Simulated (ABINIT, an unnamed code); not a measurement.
**MgTe (Fm-3m): G0W0 on several meshes in ABINIT**

Wanted: mesh dependence and cost of G0W0 for MgTe (Fm-3m).

Calculated with ABINIT 10.8.3; LDA and many-body steps on it, plane waves.

### 1. Starting point

It takes space group Fm-3m (No. 225, cubic). The conventional cell has a = 5.945 Å, b = 5.945 Å, c = 5.945 Å, α = 90.00°, β = 90.00°, γ = 90.00°. Mg has 6 Te at 2.97 Å nearest. Nearest to Te lie 6 Mg at 2.97 Å. Farther neighbours and most contacts between anions are not listed.

The cell and positions are those that the Materials Project relaxed with its own functionals (PBE, PBE+U or r2SCAN), kept fixed. This is not the form that MgTe usually takes at ambient conditions. Spin-orbit coupling is left out unless a step names it.

### 2. Empty states on the mesh, 4×4×4 mesh, 185 bands

This step: ABINIT 10.8.3; DFT, LDA, plane waves, norm-conserving pseudopotentials.

The sums over transitions need many empty states on a uniform mesh; this step solves for them.

Input file run.abi:

```
acell 3*1.0 Angstrom
rprim 
  -0.000000000000 2.972395220000 2.972395220000
  2.972395220000 -0.000000000000 2.972395220000
  2.972395220000 2.972395220000 -0.000000000000
ntypat 2
znucl 12 52
natom 2
typat 1 2
xred 
  0.000000000000 0.000000000000 0.000000000000
  0.500000000000 0.500000000000 0.500000000000
pp_dirpath "pseudos"
pseudos "Mg.upf, Te.upf"
ecut 38
ngkpt 4 4 4
nshiftk 1
shiftk 0 0 0
kptopt 1
chksymbreak 0
iscf -2
irdden 1
istwfk *1
nband 185
nbdbuf 16
tolwfr 1e-09
nstep 60
prtvol 0
indata_prefix "in"
outdata_prefix "out"
tmpdata_prefix "tmp"
```

Launch:

```
$ OMP_NUM_THREADS=1 mpirun -n 4 abinit run.abi > log
```

Numbers of over 12 decimals in the logs are rounded to 6 here.

Output:

```text
.Version 10.8.3 of ABINIT. v10.8.2 released Aug 2026.

 Symmetries : space group Fm -3 m (#225); Bravais cF (face-center cubic)
[... echo of the input left out ...]
== DATASET  1 ==================================================================
-   mpi_nproc: 4, omp_nthreads: 1 (-1 if OMP is not activated)

--- !DatasetInfo
iteration_state: {dtset: 1, }
dimensions: {natom: 2, nkpt: 8, mband: 185, nsppol: 1, nspinor: 1, nspden: 1, mpw: 3996, }
cutoff_energies: {ecut:  38.0, pawecutdg:  -1.0, }
[...]
4.16991    4.16991    4.17209    4.17209    4.17209    4.17649    4.23653    4.23653
   4.23653    4.40579    4.43473    4.43473    4.43473    4.63230    4.63650    4.69667
   4.71310
 prteigrs : prtvol=0 or 1, do not print more k-points.

== END DATASET(S) ==============================================================
================================================================================

 -outvars: echo values of variables after computation  --------
            nband         185
             nkpt           8
          spgroup         225
 [... the other variables as echoed above ...]

 Calculation completed.
```

Elapsed: 52 s, on 4 MPI ranks of Intel Xeon Platinum 8488C (Sapphire Rapids), shared host; peak memory 0.43 GiB; 3.4 min of CPU time.

This step gave:

```
gap                                                           : 0.3532 eV
k of the valence top                                          : 0, 0, 0
k of the conduction bottom                                    : 0.5, 0.5, 0
least direct gap                                              : 1.995 eV
k points computed                                             : 8
lowest point of the top converged band, above the valence top : 108.7220 eV
```

On this mesh the gap is 0.353 eV.

The density comes from a self-consistent run that is not shown.

### 3. Screening, 4×4×4 mesh, 76 bands, screening to 141.5 eV

The RPA dielectric matrix is built and inverted for each q.

This step: RPA screening on LDA, plane waves, norm-conserving pseudopotentials.

run.abi: that of step 2 with these lines changed.

```diff
@@ -20,10 +20,11 @@
 chksymbreak 0
-iscf -2
-irdden 1
 istwfk *1
-nband 185
-nbdbuf 16
-tolwfr 1e-09
-nstep 60
-prtvol 0
+occopt 1
+irdwfk 1
+optdriver 3
+nband 76
+ecuteps 5.2
+inclvkb 2
+awtr 1
+symchi 1
 indata_prefix "in"
```

Output:

```text
.Version 10.8.3 of ABINIT. v10.8.2 released Aug 2026.

 Symmetries : space group Fm -3 m (#225); Bravais cF (face-center cubic)
[... echo of the input left out ...]
== DATASET  1 ==================================================================
-   mpi_nproc: 4, omp_nthreads: 1 (-1 if OMP is not activated)

--- !DatasetInfo
iteration_state: {dtset: 1, }
dimensions: {natom: 2, nkpt: 8, mband: 76, nsppol: 1, nspinor: 1, nspden: 1, mpw: 3996, }
cutoff_energies: {ecut:  38.0, pawecutdg:  -1.0, }
electrons: {nelect:   2.60000000E+01, charge:   0.00000000E+00, occopt:   1.00000000E+00, tsmear:   1.00000000E-02, }

 SCREENING: Calculation of the susceptibility and dielectric matrices

 Based on a program developped by R.W. Godby, V. Olevano, G. Onida, and L. Reining.
 Incorporated in ABINIT by V. Olevano, G.-M. Rignanese, and M. Torrent.
.Using double precision arithmetic ; gwpc =  8

[... cell and pseudopotentials left out ...]
--------------------------------------------------------------------------------

 ==== K-mesh for the wavefunctions ====
 Number of points in the irreducible wedge :     8
[... list of points left out ...]
 Together with 48 symmetry operations and time-reversal symmetry
 yields    64 points in the full Brillouin Zone.

 ==== Q-mesh for the screening function ====
 Number of points in the irreducible wedge :     8
[... list of points left out ...]
 Together with 48 symmetry operations and time-reversal symmetry
 yields    64 points in the full Brillouin Zone.

 setmesh: FFT mesh size selected  =    30x   30x   30
          total number of points  =        27000

 vcoul_init : cutoff-mode = AUXILIARY_FUNCTION
 q-points for optical limit:   1
     1)      0.000010    0.000020    0.000030

- screening: taking advantage of time-reversal symmetry
- Maximum band index for partially occupied states nbvw = 13
- Remaining bands to be divided among processors   nbcw = 63
- Number of bands treated by each node ~15

 Number of electrons calculated from density =   26.0000; Expected =   26.0000
 average of density, n =  0.073355
 r_s =    1.4819
 omega_plasma =   26.1258 [eV]

 calculating chi0 at frequencies [eV] :
  1    0.000000E+00    0.000000E+00
  2    0.000000E+00    2.612577E+01

--------------------------------------------------------------------------------
  q-point number  1        q = ( 0.000000, 0.000000, 0.000000) [r.l.u.]
--------------------------------------------------------------------------------
[... chi0 elements left out ...]
 For q-point:  0.000010 0.000020 0.000030
  dielectric constant =  13.7842
  dielectric constant without local fields =  15.7435

  Average fulfillment of the sum rule on Im[epsilon] for q-point    1 :     55.03  [%]
[... wings left out ...]
  q-point number  2        q = ( 0.250000, 0.000000, 0.000000) [r.l.u.]
--------------------------------------------------------------------------------
[... chi0 elements left out ...]
  Average fulfillment of the sum rule on Im[epsilon] for q-point    2 :     69.98  [%]

 [... 6 further q-points ...]
```

The job ended after 19 s (4 MPI ranks; peak memory 0.84 GiB).

This step gave:

| Quantity | Value |
| --- | --- |
| ε∞ with local fields, on this mesh, along the program's q direction | 13.78 |
| the same without local fields | 15.74 |
| plasma frequency | 26.13 eV |
| plane waves in the screening matrix | 181 |

Local fields lower ε∞ by 12 %. On a Γ-centred mesh this coarse the value itself is usually too large, while a short band sum pulls it down.

### 4. 4×4×4

The self-energy is evaluated for the states that the input lists, and the levels follow from it, in one-shot runs by the linearised quasiparticle equation.

This step: G0W0 on LDA, plane waves, norm-conserving pseudopotentials.

run.abi: that of step 3 with these lines changed.

```diff
@@ -23,8 +23,17 @@
 irdwfk 1
-optdriver 3
+optdriver 4
 nband 76
+gwcalctyp 0
+ecutsigx 38
+symsigma 1
+nkptgw 2
+kptgw 
+  0.0000000000 0.0000000000 0.0000000000
+  0.5000000000 0.5000000000 0.0000000000
+bdgw 
+  11 17
+  12 15
 ecuteps 5.2
-inclvkb 2
-awtr 1
-symchi 1
+irdscr 1
+ppmodel 1
 indata_prefix "in"
```

Output:

```text
.Version 10.8.3 of ABINIT. v10.8.2 released Aug 2026.

 Symmetries : space group Fm -3 m (#225); Bravais cF (face-center cubic)
[... echo of the input left out ...]
== DATASET  1 ==================================================================
-   mpi_nproc: 4, omp_nthreads: 1 (-1 if OMP is not activated)

--- !DatasetInfo
iteration_state: {dtset: 1, }
dimensions: {natom: 2, nkpt: 8, mband: 76, nsppol: 1, nspinor: 1, nspden: 1, mpw: 3996, }
cutoff_energies: {ecut:  38.0, pawecutdg:  -1.0, }
electrons: {nelect:   2.60000000E+01, charge:   0.00000000E+00, occopt:   1.00000000E+00, tsmear:   1.00000000E-02, }

 SIGMA: Calculation of the GW corrections

 Based on a program developped by R.W. Godby, V. Olevano, G. Onida, and L. Reining.
 Incorporated in ABINIT by V. Olevano, G.-M. Rignanese, and M. Torrent.
.Using double precision arithmetic ; gwpc =  8

[... cell and pseudopotentials left out ...]
--------------------------------------------------------------------------------

 ==== K-mesh for the wavefunctions ====
 Number of points in the irreducible wedge :     8
[... list of points left out ...]
 Together with 48 symmetry operations and time-reversal symmetry
 yields    64 points in the full Brillouin Zone.

 ==== Q-mesh for screening function ====
 Number of points in the irreducible wedge :     8
[... list of points left out ...]
 Together with 48 symmetry operations and time-reversal symmetry
 yields    64 points in the full Brillouin Zone.

 vcoul_init : cutoff-mode = AUXILIARY_FUNCTION
 q-points for optical limit:   1
     1)      0.000010    0.000020    0.000030
 setmesh: FFT mesh size selected  =    45x   45x   45
          total number of points  =        91125

 Number of electrons calculated from density =   26.0000; Expected =   26.0000
 average of density, n =  0.073355
 r_s =    1.4819
 omega_plasma =   26.1258 [eV]

 === KS Band Gaps ===
  >>>> For spin  1
   Minimum direct gap =   1.9950 [eV], located at k-point      :   0.0000  0.0000  0.0000
   Fundamental gap    =   0.3532 [eV], Top of valence bands at :   0.0000  0.0000  0.0000
                                       Bottom of conduction at :   0.5000  0.5000  0.0000
 SIGMA fundamental parameters:
 PLASMON POLE MODEL  1
 number of plane-waves for SigmaX                 3839
 number of plane-waves for SigmaC and W            181
 number of plane-waves for wavefunctions          3839
 number of bands                                    76
 number of independent spin polarizations            1
 number of spinorial components                      1
 number of k-points in IBZ                           8
 number of q-points in IBZ                           8
 number of symmetry operations                      48
 number of k-points in BZ                           64
 number of q-points in BZ                           64
 number of frequencies for dSigma/dE                 9
 frequency step for dSigma/dE [eV]                0.25
 number of omega for Sigma on real axis              0
 max omega for Sigma on real axis  [eV]           0.00
 zcut for avoiding poles [eV]                     0.10

 EPSILON^-1 parameters (SCR file):
 dimension of the eps^-1 matrix on file            181
 dimension of the eps^-1 matrix used               181
 number of plane-waves for wavefunctions          3839
 number of bands                                    76
 number of q-points in IBZ                           8
 number of frequencies                               2
 number of real frequencies                          1
 number of imag frequencies                          1

 matrix elements of self-energy operator (all in [eV])

 Perturbative Calculation

--- !SelfEnergy_ee
iteration_state: {dtset: 1, }
kpoint     : [   0.000,    0.000,    0.000, ]
spin       : 1
KS_gap     :    1.995
QP_gap     :    3.387
Delta_QP_KS:    1.392
data: !SigmaeeData |
     Band     E0 <VxcDFT>   SigX SigC(E0)      Z dSigC/dE  Sig(E)    E-E0       E
       11   4.107 -12.396 -15.095   1.641   0.791  -0.265 -13.232  -0.836   3.271
       12   4.107 -12.396 -15.095   1.641   0.791  -0.265 -13.232  -0.836   3.271
       13   4.107 -12.396 -15.095   1.641   0.791  -0.265 -13.232  -0.836   3.271
       14   6.102 -11.658  -7.337  -3.628   0.803  -0.246 -11.102   0.557   6.658
       15  10.177  -8.840  -3.933  -4.227   0.799  -0.252  -8.297   0.543  10.721
       16  10.177  -8.840  -3.933  -4.227   0.799  -0.252  -8.297   0.543  10.721
       17  10.177  -8.840  -3.933  -4.227   0.799  -0.252  -8.297   0.543  10.721

--- !SelfEnergy_ee
iteration_state: {dtset: 1, }
kpoint     : [   0.500,    0.500,    0.000, ]
spin       : 1
KS_gap     :    2.160
QP_gap     :    3.521
Delta_QP_KS:    1.361
data: !SigmaeeData |
     Band     E0 <VxcDFT>   SigX SigC(E0)      Z dSigC/dE  Sig(E)    E-E0       E
       12   2.300 -11.354 -14.423   1.988   0.781  -0.281 -12.198  -0.844   1.456
       13   2.300 -11.354 -14.423   1.988   0.781  -0.281 -12.198  -0.844   1.456
       14   4.460 -10.109  -6.236  -3.227   0.801  -0.249  -9.592   0.517   4.977
       15   7.221  -8.214  -3.962  -3.771   0.808  -0.238  -7.826   0.388   7.610

== END DATASET(S) ==============================================================
================================================================================

 -outvars: echo values of variables after computation  --------
           etotal      0.0000000000E+00
            nband          76
             nkpt           8
          spgroup         225
 [... the other variables as echoed above ...]

 Calculation completed.
```

It took 6.7 s on 4 MPI ranks; peak memory 0.83 GiB; 25 s of CPU time.

This step gave:

- G0W0 gap on the points computed: 1.706 eV
- starting gap on the mesh: 0.3532 eV
- k of the valence top: 0, 0, 0
- k of the conduction bottom: 0.5, 0.5, 0
- Z at the valence top: 0.791
- Z at the conduction bottom: 0.801
- least direct G0W0 gap on the computed points: 3.387 eV

The gap on the mesh goes from 0.35 eV to 1.71 eV, a correction of +1.35 eV.

### 5. Empty states on the mesh, 6×6×6 mesh, 82 bands

This step: DFT, LDA, plane waves, norm-conserving pseudopotentials.

run.abi: that of step 4 with these lines changed.

```diff
@@ -15,3 +15,3 @@
 ecut 38
-ngkpt 4 4 4
+ngkpt 6 6 6
 nshiftk 1
@@ -20,20 +20,10 @@
 chksymbreak 0
+iscf -2
+irdden 1
 istwfk *1
-occopt 1
-irdwfk 1
-optdriver 4
-nband 76
-gwcalctyp 0
-ecutsigx 38
-symsigma 1
-nkptgw 2
-kptgw 
-  0.0000000000 0.0000000000 0.0000000000
-  0.5000000000 0.5000000000 0.0000000000
-bdgw 
-  11 17
-  12 15
-ecuteps 5.2
-irdscr 1
-ppmodel 1
+nband 82
+nbdbuf 6
+tolwfr 1e-09
+nstep 60
+prtvol 0
 indata_prefix "in"
```

Output:

```text
.Version 10.8.3 of ABINIT. v10.8.2 released Aug 2026.

 Symmetries : space group Fm -3 m (#225); Bravais cF (face-center cubic)
[... echo of the input left out ...]
== DATASET  1 ==================================================================
-   mpi_nproc: 4, omp_nthreads: 1 (-1 if OMP is not activated)

--- !DatasetInfo
iteration_state: {dtset: 1, }
dimensions: {natom: 2, nkpt: 16, mband: 82, nsppol: 1, nspinor: 1, nspden: 1, mpw: 3996, }
cutoff_energies: {ecut:  38.0, pawecutdg:  -1.0, }
[...]
1.73682    1.73682    1.85429    2.03973    2.18202    2.18202    2.24484    2.24484
   2.24484    2.38276    2.38276    2.38276    2.52184    2.57041    2.57041    2.57042
   2.57916    2.64062
 prteigrs : prtvol=0 or 1, do not print more k-points.

== END DATASET(S) ==============================================================
================================================================================

 -outvars: echo values of variables after computation  --------
            nband          82
             nkpt          16
          spgroup         225
 [... the other variables as echoed above ...]

 Calculation completed.
```

It took 31 s on 4 MPI ranks; peak memory 0.39 GiB; 2 min of CPU time.

This step gave:

```yaml
gap: 0.3532 eV
k_of_the_valence_top: 0, 0, 0
k_of_the_conduction_bottom: 0.5, 0.5, 0
least_direct_gap: 1.995 eV
k_points_computed: 16
lowest_point_of_the_top_converged_band_above_the_valence_top: 55.2201 eV
```

On this mesh the gap is 0.353 eV.

### 6. Screening, 6×6×6 mesh, 76 bands, screening to 141.5 eV

This step: RPA screening on LDA, plane waves, norm-conserving pseudopotentials.

run.abi: that of step 5 with these lines changed.

```diff
@@ -20,10 +20,11 @@
 chksymbreak 0
-iscf -2
-irdden 1
 istwfk *1
-nband 82
-nbdbuf 6
-tolwfr 1e-09
-nstep 60
-prtvol 0
+occopt 1
+irdwfk 1
+optdriver 3
+nband 76
+ecuteps 5.2
+inclvkb 2
+awtr 1
+symchi 1
 indata_prefix "in"
```

Output:

```text
.Version 10.8.3 of ABINIT. v10.8.2 released Aug 2026.

 Symmetries : space group Fm -3 m (#225); Bravais cF (face-center cubic)
[... echo of the input left out ...]
== DATASET  1 ==================================================================
-   mpi_nproc: 4, omp_nthreads: 1 (-1 if OMP is not activated)

--- !DatasetInfo
iteration_state: {dtset: 1, }
dimensions: {natom: 2, nkpt: 16, mband: 76, nsppol: 1, nspinor: 1, nspden: 1, mpw: 3996, }
cutoff_energies: {ecut:  38.0, pawecutdg:  -1.0, }
electrons: {nelect:   2.60000000E+01, charge:   0.00000000E+00, occopt:   1.00000000E+00, tsmear:   1.00000000E-02, }

 SCREENING: Calculation of the susceptibility and dielectric matrices

 Based on a program developped by R.W. Godby, V. Olevano, G. Onida, and L. Reining.
 Incorporated in ABINIT by V. Olevano, G.-M. Rignanese, and M. Torrent.
.Using double precision arithmetic ; gwpc =  8

[... cell and pseudopotentials left out ...]
--------------------------------------------------------------------------------

 ==== K-mesh for the wavefunctions ====
 Number of points in the irreducible wedge :    16
[... list of points left out ...]
 Together with 48 symmetry operations and time-reversal symmetry
 yields   216 points in the full Brillouin Zone.

 ==== Q-mesh for the screening function ====
 Number of points in the irreducible wedge :    16
[... list of points left out ...]
 Together with 48 symmetry operations and time-reversal symmetry
 yields   216 points in the full Brillouin Zone.

 setmesh: FFT mesh size selected  =    30x   30x   30
          total number of points  =        27000

 vcoul_init : cutoff-mode = AUXILIARY_FUNCTION
 q-points for optical limit:   1
     1)      0.000010    0.000020    0.000030

- screening: taking advantage of time-reversal symmetry
- Maximum band index for partially occupied states nbvw = 13
- Remaining bands to be divided among processors   nbcw = 63
- Number of bands treated by each node ~15

 Number of electrons calculated from density =   26.0000; Expected =   26.0000
 average of density, n =  0.073355
 r_s =    1.4819
 omega_plasma =   26.1258 [eV]

 calculating chi0 at frequencies [eV] :
  1    0.000000E+00    0.000000E+00
  2    0.000000E+00    2.612577E+01

--------------------------------------------------------------------------------
  q-point number  1        q = ( 0.000000, 0.000000, 0.000000) [r.l.u.]
--------------------------------------------------------------------------------
[... chi0 elements left out ...]
 For q-point:  0.000010 0.000020 0.000030
  dielectric constant =   9.9319
  dielectric constant without local fields =  11.4898

  Average fulfillment of the sum rule on Im[epsilon] for q-point    1 :     54.96  [%]
[... wings left out ...]
  q-point number  2        q = ( 0.166667, 0.000000, 0.000000) [r.l.u.]
--------------------------------------------------------------------------------
[... chi0 elements left out ...]
  Average fulfillment of the sum rule on Im[epsilon] for q-point    2 :     73.86  [%]

 [... 14 further q-points ...]
```

Run time: 1.9 min. Hardware: 4 MPI ranks; peak memory 1.4 GiB; 7.5 min of CPU time.

Numbers from this step:

```yaml
eps_infinity_with_local_fields_on_this_mesh_along_the_program_s_q_direction: 9.932
the_same_without_local_fields: 11.49
plasma_frequency: 26.13 eV
plane_waves_in_the_screening_matrix: 181
```

(Part 1 of 2 ends here.)

[Paths, hosts, dates, memory and timing lines, banners, echoed tables and standing remarks are left out of the program output.]

[Logs are printed without paths, hosts, clocks, repeated set-up lines and the standing remarks that a program may print on its own settings, such as how far it seeks lower states.]

[Runs of the session that timed out or met a known fault of the program may be left out.]

[Hosts, paths, dates, database ids (printed as entryN), source tags and the programs' standing remarks are cut or masked in the printed files.]

[G0W0 gaps are taken among the corrected bands and points alone; a level outside them can change the order at an edge.]

[Where the unnamed code stands beside ABINIT at settings called matched, ABINIT's density can come from a denser mesh and the files from another edition; pairs whose starting gaps differed by over 0.03 eV were left out, so agreement reads better than it is.]
